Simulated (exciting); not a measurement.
## N K-edge absorption of Y2CN2O2, all-electron BSE

Wanted: the near-edge spectrum and the bound core excitons at the N K edge of Y2CN2O2.

Main program and level: exciting sodium; X-ray absorption, core-level Bethe-Salpeter equation, exchange and statically screened direct term, Tamm-Dancoff, all-electron LAPW+lo LDA.

## Step 1: The structure

Symmetry: P-3m1, No. 164, trigonal system. The conventional cell has a = 3.699 Å, b = 3.699 Å, c = 8.169 Å, α = 90.00°, β = 90.00°, γ = 120.00°. Nearest to Y lie 4 O at 2.22 to 2.29 Å and 3 N at 2.56 Å. O has 4 Y at 2.22 to 2.29 Å nearest. N has 1 C at 1.23 Å and 3 Y at 2.56 Å nearest. Nearest to C lie 2 N at 1.23 Å. Farther neighbours and most contacts between anions are not listed.

Coordinates:

```
Y O N C
1.0
     3.69899    0.00000    0.00000
    -1.84949    3.20342    0.00000
     0.00000    0.00000    8.16886
Y O N C
2 2 2 1
Direct
  0.66667 0.33333 0.32248
  0.33333 0.66667 0.67752
  0.66667 0.33333 0.60334
  0.33333 0.66667 0.39666
  0.00000 0.00000 0.84985
  0.00000 0.00000 0.15015
  0.00000 0.00000 0.00000
```

Differences between curves are given as r.m.s. difference over r.m.s. height.

## Step 2: Ground state

The species files are the program's own, with muffin-tin radii set in the input.

Input file input.xml:

```
<input>
  <title>Y2CN2O2</title>
  <structure speciespath="." autormt="false" epslat="1.0e-5">
    <crystal>
      <basevect>6.9900763293 0.0000000000 0.0000000000</basevect>
      <basevect>-3.4950381646 6.0535836756 0.0000000000</basevect>
      <basevect>0.0000000000 0.0000000000 15.4368990958</basevect>
    </crystal>
    <species speciesfile="Y.xml" rmt="1.706">
      <atom coord="0.6666666667 0.3333333333 0.3224803200"/>
      <atom coord="0.3333333333 0.6666666667 0.6775196800"/>
    </species>
    <species speciesfile="O.xml" rmt="1.630">
      <atom coord="0.6666666667 0.3333333333 0.6033406700"/>
      <atom coord="0.3333333333 0.6666666667 0.3966593300"/>
    </species>
    <species speciesfile="N.xml" rmt="1.124">
      <atom coord="0.0000000000 0.0000000000 0.8498500600"/>
      <atom coord="0.0000000000 0.0000000000 0.1501499400"/>
    </species>
    <species speciesfile="C.xml" rmt="1.124">
      <atom coord="0.0000000000 0.0000000000 0.0000000000"/>
    </species>
  </structure>
  <groundstate do="fromscratch" xctype="LDA_PW" ngridk="5 5 2" rgkmax="6.5" gmaxvr="15" nempty="8" swidth="0.001" maxscl="100" epsengy="1e-5"/>
</input>
```

Started as:

```
> OMP_NUM_THREADS=1 mpirun -n 4 exciting
```

What it wrote:

```text
EXCITING SODIUM started
********************************************************************************
* Ground-state run starting from atomic densities                              *
********************************************************************************
+ Starting initialization                                                      +
 Lattice vectors (cartesian) :
      6.9900763293      0.0000000000      0.0000000000
     -3.4950381646      6.0535836756      0.0000000000
      0.0000000000      0.0000000000     15.4368990958
 Reciprocal lattice vectors (cartesian) :
      0.8988722027      0.5189641082     -0.0000000000
      0.0000000000      1.0379282164      0.0000000000
      0.0000000000     -0.0000000000      0.4070237985
 Unit cell volume                           :     653.2125698371
 Brillouin zone volume                      :       0.3797388858
 Species :    1 (Y)
     parameters loaded from                 :    Y.xml
     name                                   :    yttrium
     nuclear charge                         :     -39.00000000
     electronic charge                      :      39.00000000
     atomic mass                            :  162065.45020000
     muffin-tin radius                      :       1.70600000
     # of radial points in muffin-tin       :     400
     atomic positions (lattice) :
       1 :   0.66666667  0.33333333  0.32248032
       2 :   0.33333333  0.66666667  0.67751968
 Species :    2 (O)
     parameters loaded from                 :    O.xml
     name                                   :    oxygen
     nuclear charge                         :      -8.00000000
     electronic charge                      :       8.00000000
     atomic mass                            :   29165.12203000
     muffin-tin radius                      :       1.63000000
     # of radial points in muffin-tin       :     250
     atomic positions (lattice) :
       1 :   0.66666667  0.33333333  0.60334067
       2 :   0.33333333  0.66666667  0.39665933
 Species :    3 (N)
     parameters loaded from                 :    N.xml
     name                                   :    nitrogen
     nuclear charge                         :      -7.00000000
     electronic charge                      :       7.00000000
     atomic mass                            :   25532.72506000
     muffin-tin radius                      :       1.12400000
     # of radial points in muffin-tin       :     250
     atomic positions (lattice) :
       1 :   0.00000000  0.00000000  0.84985006
       2 :   0.00000000  0.00000000  0.15014994
 Species :    4 (C)
     parameters loaded from                 :    C.xml
     name                                   :    carbon
     nuclear charge                         :      -6.00000000
     electronic charge                      :       6.00000000
     atomic mass                            :   21894.16673000
     muffin-tin radius                      :       1.12400000
     # of radial points in muffin-tin       :     250
     atomic positions (lattice) :
       1 :   0.00000000  0.00000000  0.00000000
 Total number of atoms per unit cell        :       7
 Spin treatment                             :    spin-unpolarised
 Number of Bravais lattice symmetries       :      24
 Number of crystal symmetries               :      12
 k-point grid                               :       5    5    2
 Total number of k-points                   :      10
 k-point set is reduced with crystal symmetries
 R^MT_min * |G+k|_max (rgkmax)              :       6.50000000
 Species with R^MT_min                      :       3 (N)
 Maximum |G+k| for APW functions            :       5.78291815
 Maximum |G| for potential and density      :      15.00000000
 G-vector grid sizes                        :      36    36    75
 Total number of G-vectors                  :   37345
 Maximum angular momentum used for
     APW functions                          :       8
     computing H and O matrix elements      :       8
     potential and density                  :       8
     inner part of muffin-tin               :       2
 Total nuclear charge                       :    -114.00000000
 Total electronic charge                    :     114.00000000
 Total core charge                          :      66.00000000
 Total valence charge                       :      48.00000000
 Number of empty states                     :       8
 Total number of valence states             :      33
 Maximum Hamiltonian size                   :    2207
 Maximum number of plane-waves              :    2161
 Total number of local-orbitals             :      46
 Exchange-correlation type                  :       3
     Perdew-Wang, Phys. Rev. B 45, 13244 (1992)
 Smearing scheme                            :    Gaussian
 Smearing width                             :       0.00100000
 Using multisecant Broyden potential mixing
+ Ending initialization                                                        +
********************************************************************************
* Groundstate module started                                                   *
********************************************************************************
 Output level for this task is set to normal
+ Self-consistent loop started                                                 +
 Density and potential initialised from atomic data
+ SCF iteration number :    1                                                  +
 Total energy                               :     -7066.59840678
 _______________________________________________________________
 Fermi energy                               :         0.22947976
 Kinetic energy                             :      7268.59810566
 Coulomb energy                             :    -14088.02538468
 Exchange energy                            :      -237.47140591
 Correlation energy                         :        -9.69972184
 DOS at Fermi energy (states/Ha/cell)       :         0.00000000
 Electron charges :
     core                                   :        66.00000000
     core leakage                           :         0.00845799
     valence                                :        48.00000000
     interstitial                           :        17.08206182
     charge in muffin-tin spheres :
                  atom     1     Y          :        34.16974775
                  atom     2     Y          :        34.16974775
                  atom     3     O          :         7.91457965
                  atom     4     O          :         7.91457965
                  atom     5     N          :         4.69069129
                  atom     6     N          :         4.69069129
                  atom     7     C          :         3.36790079
     total charge in muffin-tins            :        96.91793818
     total charge                           :       114.00000000
 Estimated fundamental gap                  :         0.20763187
        valence-band maximum at    1      0.0000  0.0000  0.0000
     conduction-band minimum at    5      0.4000  0.2000  0.0000
[... further iterations ...]
| Convergence targets achieved. Performing final SCF iteration                 +
 Total energy                               :     -7060.50975181
 _______________________________________________________________
 Fermi energy                               :         0.28246908
 Kinetic energy                             :      7270.42189489
 Coulomb energy                             :    -14084.80568100
 Exchange energy                            :      -236.47257874
 Correlation energy                         :        -9.65338697
 DOS at Fermi energy (states/Ha/cell)       :         0.00000000
 Electron charges :
     core                                   :        66.00000000
     core leakage                           :         0.00841293
     valence                                :        48.00000000
     interstitial                           :        18.66711233
     charge in muffin-tin spheres :
                  atom     1     Y          :        34.34372958
                  atom     2     Y          :        34.34372958
                  atom     3     O          :         7.28642747
                  atom     4     O          :         7.28642747
                  atom     5     N          :         4.31788175
                  atom     6     N          :         4.31788175
                  atom     7     C          :         3.43681006
     total charge in muffin-tins            :        95.33288767
     total charge                           :       114.00000000
 Estimated fundamental gap                  :         0.13658256
        valence-band maximum at    1      0.0000  0.0000  0.0000
     conduction-band minimum at    1      0.0000  0.0000  0.0000
+ Self-consistent loop stopped                                                 +
 STATE.OUT is written
********************************************************************************
* Groundstate module stopped                                                   *
********************************************************************************
 Total time spent (seconds)                 :       673.33
- CAUTION! Warnings have been written in file WARNING.OUT !                    -
| EXCITING SODIUM stopped                                                      =
```

Elapsed: 11 min, on 4 MPI ranks of Arm Neoverse V1, shared host.

The warnings file holds hints only, no warning.

The mesh shows a gap of 3.72 eV. Core levels (Dirac, from the valence top):

| atom | level | energy (eV) |
| --- | --- | --- |
| Y | 2s1/2 | -2299.0 |
| Y | 2p1/2 | -2099.6 |
| Y | 2p3/2 | -2023.0 |
| Y | 3s1/2 | -359.5 |
| Y | 3p1/2 | -286.1 |
| Y | 3p3/2 | -274.1 |
| Y | 3d3/2 | -144.4 |
| Y | 3d5/2 | -142.3 |
| O | 1s1/2 | -499.8 |
| N | 1s1/2 | -371.3 |
| C | 1s1/2 | -262.7 |

## Step 3: A richer basis for the empty states

Each species file gets more local orbitals, built from u and its energy derivative at 0.15 Ha and u at 0.9 Ha.

input.xml is that of step 2.

Input file SPECIES.xml, added lines:

```
<lo l="L">  <!-- L = 0, 1, 2 -->
  <wf matchingOrder="0" trialEnergy="0.1500" searchE="false"/>
  <wf matchingOrder="1" trialEnergy="0.1500" searchE="false"/>
  <wf matchingOrder="0" trialEnergy="0.9000" searchE="false"/>
</lo>
```

Started as:

```
> OMP_NUM_THREADS=1 mpirun -n 4 exciting
```

What it wrote:

```text
EXCITING SODIUM started
********************************************************************************
* Ground-state run starting from atomic densities                              *
********************************************************************************
+ Starting initialization                                                      +
[... lattice and species ...]
 Spin treatment                             :    spin-unpolarised
 Number of Bravais lattice symmetries       :      24
[...]
+ Self-consistent loop stopped                                                 +
 STATE.OUT is written
********************************************************************************
* Groundstate module stopped                                                   *
********************************************************************************
 Total time spent (seconds)                 :       771.45
- CAUTION! Warnings have been written in file WARNING.OUT !                    -
| EXCITING SODIUM stopped                                                      =
[key lines of the parts left out:]
Total energy                               :     -7060.51040805
Fermi energy                               :         0.28257837
```

The job ended after 13 min (4 MPI ranks).

Against the first ground state the total energy moves by -3 meV an atom and the gap by 0.00 eV.

(Continued in part 2 of 3.)

[Banner, clock and machine lines of the logs are left out without a mark of their own.]

[Logs are printed without paths, hosts, clocks, repeated set-up lines and the standing remarks that a program may print on its own settings, such as how far it seeks lower states.]

[Hosts, paths, dates, database ids (printed as entryN), source tags and the programs' standing remarks are cut or masked in the printed files.]
